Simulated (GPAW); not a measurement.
**GeAs (P-1): G0W0 on several meshes in GPAW**

How does the mesh move the gap of GeAs (P-1)?

Calculated with GPAW 26.7.0; LDA and many-body steps on it, plane waves.

**1. The structure**

The cell holds 12 atoms: 6 Ge and 6 As. Cell: a = 3.788 Å, b = 8.468 Å, c = 9.823 Å, α = 75.1°, β = 90.0°, γ = 77.1°.

Structure file:

```cif
data_structure
_symmetry_space_group_name_H-M 'P 1'
_symmetry_Int_Tables_number 1
_cell_length_a 3.7876
_cell_length_b 8.4685
_cell_length_c 9.8231
_cell_angle_alpha 75.128
_cell_angle_beta 89.974
_cell_angle_gamma 77.118
_cell_volume 296.32
loop_
_atom_site_label
_atom_site_type_symbol
_atom_site_fract_x
_atom_site_fract_y
_atom_site_fract_z
_atom_site_occupancy
Ge1 Ge 0.26012 0.47968 0.20910 1
Ge2 Ge 0.73988 0.52032 0.79090 1
Ge3 Ge 0.36822 0.26157 0.08083 1
Ge4 Ge 0.63178 0.73843 0.91917 1
Ge5 Ge 0.93181 0.13502 0.40941 1
Ge6 Ge 0.06819 0.86498 0.59059 1
As7 As 0.66232 0.67574 0.17752 1
As8 As 0.33768 0.32426 0.82248 1
As9 As 0.96077 0.07493 0.17438 1
As10 As 0.03923 0.92507 0.82562 1
As11 As 0.34634 0.30657 0.45300 1
As12 As 0.65366 0.69343 0.54700 1
```

The cell and positions are those that the Materials Project relaxed with its own functionals (PBE, PBE+U or r2SCAN), kept fixed.

**2. Empty states on the mesh, 4×2×2 mesh, 682 bands**

This step: GPAW 26.7.0; DFT, LDA, plane waves, PAW.

The sums over transitions need many empty states on a uniform mesh; this step solves for them.

The input, run.py:

```python
import json
import numpy as np
from gpaw.mpi import world
from gpaw import GPAW

calc = GPAW('gs.gpw').fixed_density(kpts={'size': (4, 2, 2), 'gamma': True},
    parallel={'domain': 1, 'band': 1},
    txt='nscf.txt')
calc.diagonalize_full_hamiltonian(nbands=682)
calc.write('full.gpw', mode='all')
res = {}
kpts = calc.get_ibz_k_points()
res['kpts'] = kpts
res['eigenvalues'] = [calc.get_eigenvalues(kpt=k) for k in range(len(kpts))]
res['n_electrons'] = calc.get_number_of_electrons()

if world.rank == 0:
    with open('result.json', 'w') as f:
        json.dump(res, f, default=lambda x: x.tolist())
```

Run with:

```
$ mpirun -n 4 gpaw python run.py
```

Numbers of over 12 decimals in the logs are rounded to 6 here.

Log:

```text
Diagonalizing LCAO Hamiltonian
Converting LCAO to pw mode
convergence criteria:
- Maximum integral of absolute [eigenst]ate change: 4e-08 eV^2 / valence electron
maximum number of iterations: 100

SCF iterations
|iter     |     time |      energy | eigst |  dens |
|iter:   1|  |             | -0.03 |       |
|iter:   2|  |             | -1.37 |       |
|iter:   3|  |             | -2.16 |       |
[...]
|iter:  22|  |             | -6.94 |       |
|iter:  23|  |             | -7.19 |       |
|iter:  24|  |             | -7.41c|       |
SCF steps: 24
  __  _  _
 | _ |_)|_||  |
 |__||  | ||/\| - 26.7.0

Input parameters:
  mode=PW(ecut=450.000000),
  convergence={'density': 1e-06, 'bands': -3},
  gpts=array([20, 42, 49]),
  kpts=MonkhorstPack(size=(4, 2, 2), gamma=True),
  maxiter=100,
  nbands=39,
  occupations=Occupations(name='fermi-dirac', width=0.001, fixmagmom=False),
  parallel={'domain': 1, 'band': 1},
  xc=XC(name='LDA')
Matrix size: 6470x6470
# Writing to full.gpw (mode='all')
  [... matrices ...]

timing:  # [seconds]
  Total: 750.479  # ━━━━━━━━━━━━━━━━━━━━━━━━━━━━━━━━━━━━━━━━━━━━━━━━━━━━━━━━━
```

The job ended after 13 min (4 MPI ranks of Arm Neoverse V1, shared host; peak memory 15 GiB; 52 min of CPU time).

Numbers from this step:

```yaml
gap: 0.4377 eV
k_of_the_valence_top: 0, 0.5, 0.5
k_of_the_conduction_bottom: 0, 0.5, 0.5
least_direct_gap: 0.4377 eV
k_points_computed: 12
lowest_point_of_the_top_converged_band_above_the_valence_top: 88.6634 eV
```

On this mesh the gap is 0.438 eV.

**3. 4×2×2**

Now the one-shot GW correction: screening in the RPA, then the self-energy of the levels asked for.

This step: G0W0 on LDA, plane waves, PAW.

The input, run.py:

```python
import json
import numpy as np
from gpaw.mpi import world
from gpaw.response.g0w0 import G0W0

gw = G0W0('full.gpw',
    filename='gw',
    kpts=[0, 3],
    bands=(25, 29),
    ecut=60,
    nbands=312,
    integrate_gamma='WS',
    ppa=True)
gw.calculate()
res = {mode: {k: v for k, v in r.items() if k != 'sigma_eskwn'}
       for mode, r in gw.all_results.items()}

if world.rank == 0:
    with open('result.json', 'w') as f:
        json.dump(res, f, default=lambda x: x.tolist())
```

Run with:

```
$ mpirun -n 4 gpaw python run.py
```

Log:

```text
Using integrator: PointIntegrator
FrequencyGridDescriptor(from 0.000+0.000j to 0.000+27.211j eV, 2 points)
Nonperiodic BCs:  [False False False]
Using integrator: PointIntegrator
FrequencyGridDescriptor(from 0.000+0.000j to 0.000+27.211j eV, 2 points)
Nonperiodic BCs:  [False False False]
  ___  _ _ _
 |   || | | |
 | | || | | |
 |__ ||_____|
 |___|

BZ k-points: Symmetries present (total): 2

  [... matrices ...]
16 k-points: 4 x 2 x 2 Monkhorst-Pack grid + [1/8,1/4,1/4]
12 k-points in the irreducible part of the Brillouin zone
       k-points in crystal coordinates                weights
   0:     0.00000000    0.00000000    0.00000000          1/16
   1:     0.00000000    0.00000000    0.50000000          1/16
   2:     0.00000000    0.50000000    0.00000000          1/16
   3:     0.00000000    0.50000000    0.50000000          1/16
   4:     0.25000000    0.00000000    0.00000000          2/16
   5:     0.25000000    0.00000000    0.50000000          2/16
   6:     0.25000000    0.50000000    0.00000000          2/16
   7:     0.25000000    0.50000000    0.50000000          2/16
   8:     0.50000000    0.00000000    0.00000000          1/16
   9:     0.50000000    0.00000000    0.50000000          1/16
          ...
  11:     0.50000000    0.50000000    0.50000000          1/16

Distributing spins, k-points and bands (1 x 2 x 4) over 4 processes
Number of blocks: 1

Quasi particle states:
k-points (IBZ indices): [0, 3]
Band range: (25, 29)
  [... matrices ...]
Computational parameters:
Plane wave cut-off: 60 eV
Number of bands: 312
Coulomb cutoff: None
Broadening: 0.1 eV

fxc modes: GW
Kernel: RPA
Using Godby-Needs plasmon-pole approximation:
  Fitting energy: i*E0, E0 = 1.000 Hartree
Summing all q:

Calculating screened Coulomb potential
No Coulomb truncation
FrequencyGridDescriptor(from 0.000+0.000j to 0.000+27.211j eV, 2 points)
Removing empty qpoint cache files...

Calculating chi0 body with:
    Ground state adapter containing:
    Number of spins: 1
    Number of kpoints: 16
    Number of irreducible kpoints: 12
    Number of completely occupied states: 27
    Number of partially occupied states: 27
    Occupied states memory: 16.957397 M / cpu

    Linear response parametrization:
    q_c: [0.0, 0.0, 0.0]
    Number of frequency points: 2
    Planewave cutoff: 60.0
    Number of bands: 312
    Number of planewaves: 317
    Broadening (eta): 1e-06
    comm.size: 4
    kncomm.size: 4
    blockcomm.size: 1

    Memory estimate of potentially large arrays:
        chi0_wGG: 3.066681 M / cpu
Integrating chi0 body.

Symmetries of q_c:
    Direct symmetries (Uq -> q): 2
    Indirect symmetries (TUq -> q): 0
In total 2 allowed symmetries.

  [... matrices ...]
12 groups of equivalent kpoints. 25.0% reduction.

Integral kind: response function
Integrating chi0 head and wings.

Symmetries of q_c:
    Direct symmetries (Uq -> q): 2
    Indirect symmetries (TUq -> q): 0
In total 2 allowed symmetries.

  [... matrices ...]
12 groups of equivalent kpoints. 25.0% reduction.

Integral kind: response function wings

Calculating chi0 body with:
    Ground state adapter containing:
    Number of spins: 1
    Number of kpoints: 16
    Number of irreducible kpoints: 12
    Number of completely occupied states: 27
    Number of partially occupied states: 27
    Occupied states memory: 16.957397 M / cpu

    Linear response parametrization:
[... the further q-points ...]

Results:
f:      Occupation numbers
eps:     KS-eigenvalues [eV]
vxc:     KS vxc [eV]
exx:     Exact exchange [eV]
sigma:   Self-energies [eV]
dsigma:  Self-energy derivatives
Z:       Renormalization factors
qp:      QP-energies [eV]

k-point 0 (0): (0.000, 0.000, 0.000)                GW
band       f     eps     vxc     exx   sigma  dsigma       Z      qp
                                                                   GW
  25   1.000   3.520 -14.604 -15.967   1.559  -0.285   0.778   3.673
  26   1.000   3.671 -14.650 -16.009   1.573  -0.284   0.779   3.837
  27   0.000   5.495 -12.722  -8.829  -3.109  -0.268   0.789   6.114
  28   0.000   5.901 -12.952  -8.772  -3.358  -0.268   0.788   6.549

k-point 1 (3): (0.000, 0.500, 0.500)                GW
band       f     eps     vxc     exx   sigma  dsigma       Z      qp
                                                                   GW
  25   1.000   4.292 -14.186 -15.108   1.181  -0.289   0.776   4.493
  26   1.000   4.704 -14.437 -14.908   0.831  -0.283   0.780   4.985
  27   0.000   5.142 -13.980  -9.938  -3.002  -0.265   0.790   5.964
  28   0.000   5.424 -13.939  -9.959  -2.994  -0.273   0.786   6.198
```

Elapsed: 4.5 min, on 4 MPI ranks; peak memory 2.6 GiB.

This step gave:

| Item | Value |
| --- | --- |
| G0W0 gap on the points computed | 0.9791 eV |
| least direct G0W0 gap on the computed points | 0.9791 eV |
| Z at the valence top | 0.7795 |
| Z at the conduction bottom | 0.7903 |
| starting gap on the mesh | 0.4377 eV |
| k of the valence top | 0, 0.5, 0.5 |
| k of the conduction bottom | 0, 0.5, 0.5 |

The gap on the mesh goes from 0.44 eV to 0.98 eV, a correction of +0.54 eV.

**4. Empty states on the mesh, 4×1×1 mesh, 322 bands**

This step: DFT, LDA, plane waves, PAW.

The input, run.py:

```python
import json
import numpy as np
from gpaw.mpi import world
from gpaw import GPAW

calc = GPAW('gs.gpw').fixed_density(kpts={'size': (4, 1, 1), 'gamma': True},
    nbands=375,
    convergence={'bands': 322},
    txt='nscf.txt')
calc.write('full.gpw', mode='all')
res = {}
kpts = calc.get_ibz_k_points()
res['kpts'] = kpts
res['eigenvalues'] = [calc.get_eigenvalues(kpt=k) for k in range(len(kpts))]
res['n_electrons'] = calc.get_number_of_electrons()

if world.rank == 0:
    with open('result.json', 'w') as f:
        json.dump(res, f, default=lambda x: x.tolist())
```

Run with:

```
$ mpirun -n 4 gpaw python run.py
```

Log:

```text
Diagonalizing LCAO Hamiltonian
Converting LCAO to pw mode
convergence criteria:
- Maximum integral of absolute [eigenst]ate change: 4e-08 eV^2 / valence electron
maximum number of iterations: 100

SCF iterations
|iter     |     time |      energy | eigst |  dens |
|iter:   1|  |             | +4.17 |       |
|iter:   2|  |             | +2.98 |       |
|iter:   3|  |             | +1.87 |       |
[...]
|iter:  14|  |             | -6.63 |       |
|iter:  15|  |             | -7.19 |       |
|iter:  16|  |             | -7.41c|       |
SCF steps: 16
  __  _  _
 | _ |_)|_||  |
 |__||  | ||/\| - 26.7.0

Input parameters:
  mode=PW(ecut=450.000000),
  convergence={'bands': 322},
  gpts=array([20, 42, 49]),
  kpts=MonkhorstPack(size=(4, 1, 1), gamma=True),
  maxiter=100,
  nbands=375,
  occupations=Occupations(name='fermi-dirac', width=0.001, fixmagmom=False),
  parallel={},
  xc=XC(name='LDA')
# Writing to full.gpw (mode='all')
  [... matrices ...]

timing:  # [seconds]
  Total: 0.110  # ━━━━━━━━━━━━━━━━━━━━━━━━━━━━━━━━━━━━━━━━━━━━━━━━━━━━━━━━━━━
```

Elapsed: 1.7 min, on 4 MPI ranks; peak memory 1 GiB; 6.8 min of CPU time.

Numbers from this step:

| Item | Value |
| --- | --- |
| gap | 1.767 eV |
| k of the valence top | 0.25, 0, 0 |
| k of the conduction bottom | 0, 0, 0 |
| least direct gap | 1.825 eV |
| k points computed | 3 |
| lowest point of the top converged band, above the valence top | 50.2928 eV |

On this mesh the gap is 1.767 eV.

**5. 4×1×1**

This step: G0W0 on LDA, plane waves, PAW.

The input, run.py:

```python
import json
import numpy as np
from gpaw.mpi import world
from gpaw.response.g0w0 import G0W0

gw = G0W0('full.gpw',
    filename='gw',
    kpts=[0, 1],
    bands=(25, 29),
    ecut=60,
    nbands=312,
    integrate_gamma='WS',
    ppa=True)
gw.calculate()
res = {mode: {k: v for k, v in r.items() if k != 'sigma_eskwn'}
       for mode, r in gw.all_results.items()}

if world.rank == 0:
    with open('result.json', 'w') as f:
        json.dump(res, f, default=lambda x: x.tolist())
```

Run with:

```
$ mpirun -n 4 gpaw python run.py
```

Log:

```text
Using integrator: PointIntegrator
FrequencyGridDescriptor(from 0.000+0.000j to 0.000+27.211j eV, 2 points)
Nonperiodic BCs:  [False False False]
Using integrator: PointIntegrator
FrequencyGridDescriptor(from 0.000+0.000j to 0.000+27.211j eV, 2 points)
Nonperiodic BCs:  [False False False]
  ___  _ _ _
 |   || | | |
 | | || | | |
 |__ ||_____|
 |___|

BZ k-points: Symmetries present (total): 2

  [... matrices ...]
4 k-points: 4 x 1 x 1 Monkhorst-Pack grid + [1/8,0.000000,0.000000]
3 k-points in the irreducible part of the Brillouin zone
       k-points in crystal coordinates                weights
   0:     0.00000000    0.00000000    0.00000000          1/4
   1:     0.25000000    0.00000000    0.00000000          2/4
   2:     0.50000000    0.00000000    0.00000000          1/4

Distributing spins, k-points and bands (1 x 2 x 4) over 4 processes
Number of blocks: 1

Quasi particle states:
k-points (IBZ indices): [0, 1]
Band range: (25, 29)
  [... matrices ...]
Computational parameters:
Plane wave cut-off: 60 eV
Number of bands: 312
Coulomb cutoff: None
Broadening: 0.1 eV

fxc modes: GW
Kernel: RPA
Using Godby-Needs plasmon-pole approximation:
  Fitting energy: i*E0, E0 = 1.000 Hartree
Summing all q:

Calculating screened Coulomb potential
No Coulomb truncation
FrequencyGridDescriptor(from 0.000+0.000j to 0.000+27.211j eV, 2 points)
Removing empty qpoint cache files...

Calculating chi0 body with:
    Ground state adapter containing:
    Number of spins: 1
    Number of kpoints: 4
    Number of irreducible kpoints: 3
    Number of completely occupied states: 27
    Number of partially occupied states: 27
    Occupied states memory: 16.957397 M / cpu

    Linear response parametrization:
    q_c: [0.0, 0.0, 0.0]
    Number of frequency points: 2
    Planewave cutoff: 60.0
    Number of bands: 312
    Number of planewaves: 317
    Broadening (eta): 1e-06
    comm.size: 4
    kncomm.size: 4
    blockcomm.size: 1

    Memory estimate of potentially large arrays:
        chi0_wGG: 3.066681 M / cpu
Integrating chi0 body.

Symmetries of q_c:
    Direct symmetries (Uq -> q): 2
    Indirect symmetries (TUq -> q): 0
In total 2 allowed symmetries.

  [... matrices ...]
3 groups of equivalent kpoints. 25.0% reduction.

Integral kind: response function
Integrating chi0 head and wings.

Symmetries of q_c:
    Direct symmetries (Uq -> q): 2
    Indirect symmetries (TUq -> q): 0
In total 2 allowed symmetries.

  [... matrices ...]
3 groups of equivalent kpoints. 25.0% reduction.

Integral kind: response function wings

Calculating chi0 body with:
    Ground state adapter containing:
    Number of spins: 1
    Number of kpoints: 4
    Number of irreducible kpoints: 3
    Number of completely occupied states: 27
    Number of partially occupied states: 27
    Occupied states memory: 16.957397 M / cpu

    Linear response parametrization:
[... the further q-points ...]

Results:
f:      Occupation numbers
eps:     KS-eigenvalues [eV]
vxc:     KS vxc [eV]
exx:     Exact exchange [eV]
sigma:   Self-energies [eV]
dsigma:  Self-energy derivatives
Z:       Renormalization factors
qp:      QP-energies [eV]

k-point 0 (0): (0.000, 0.000, 0.000)                GW
band       f     eps     vxc     exx   sigma  dsigma       Z      qp
                                                                   GW
  25   1.000   3.520 -14.604 -16.010   1.539  -0.284   0.779   3.625
  26   1.000   3.671 -14.650 -16.014   1.521  -0.282   0.780   3.794
  27   0.000   5.495 -12.722  -8.654  -3.190  -0.266   0.790   6.189
[...]
k-point 1 (1): (0.250, 0.000, 0.000)                GW
band       f     eps     vxc     exx   sigma  dsigma       Z      qp
                                                                   GW
[...]
27   0.000   6.118 -13.461  -9.150  -3.332  -0.272   0.786   6.888
  28   0.000   6.366 -13.044  -8.840  -3.297  -0.272   0.786   7.079
```

The job ended after 38 s (4 MPI ranks; peak memory 2 GiB).

This step gave:

```yaml
g0w0_gap_on_the_points_computed: 2.364 eV
least_direct_g0w0_gap_on_the_computed_points: 2.395 eV
z_at_the_valence_top: 0.7768
z_at_the_conduction_bottom: 0.7898
starting_gap_on_the_mesh: 1.767 eV
k_of_the_valence_top: 0.25, 0, 0
k_of_the_conduction_bottom: 0, 0, 0
```

Against G0W0 in GPAW (4×2×2 mesh, 312 bands, screening to 60 eV, Godby-Needs plasmon pole), the gap moves by +1.385 eV.

**6. Side by side**

Times are wall times on 4 MPI ranks of Arm Neoverse V1, shared host, good to a factor of about two.

```
  run   mesh  bands  screening cutoff (eV)  DFT gap (eV)  gap on the mesh (eV)  direct (eV)     time
4×2×2  4×2×2    312                     60         0.438                 0.979        0.979  4.5 min
4×1×1  4×1×1    312                     60         1.767                 2.364        2.395     38 s
```

**7. What came out**

* 4×2×2: 0.979 eV
* 4×1×1: 2.364 eV
* known limits: not at the basis limit; no spin-orbit coupling; coarse k mesh

What this shows: 4×1×1: +1.385 eV against 4×2×2, +1.329 eV of it in the start. Bands and cutoff are finite, so the gap is not at the basis limit. The miss can reach some tenths of an eV and take either sign; the mesh is an error of its own. These stock PAW sets were not made for GW; the filled d or f shell of As and Ge lies in the frozen core, which bears on start and correction. In the G0W0 runs levels were corrected at 2 k points alone, so a gap called «on the mesh» is the least over those, and an edge elsewhere would be missed. The 4×2×2 mesh is coarse for this cell, which bears on the long-range parts of exchange and screening. Mesh or cutoff lie under what a gap needs, so these runs test behaviour and cost; their gaps are not to be quoted. The many-body steps are scalar-relativistic: spin-orbit coupling is not in them.

[Paths, hosts, dates, memory and timing lines, banners, echoed tables and standing remarks are left out of the program output.]

[Logs are printed without paths, hosts, clocks, repeated set-up lines and the standing remarks that a program may print on its own settings, such as how far it seeks lower states.]

[Runs of the session that timed out or met a known fault of the program may be left out.]

[Hosts, paths, dates, database ids (printed as entryN), source tags and the programs' standing remarks are cut or masked in the printed files.]
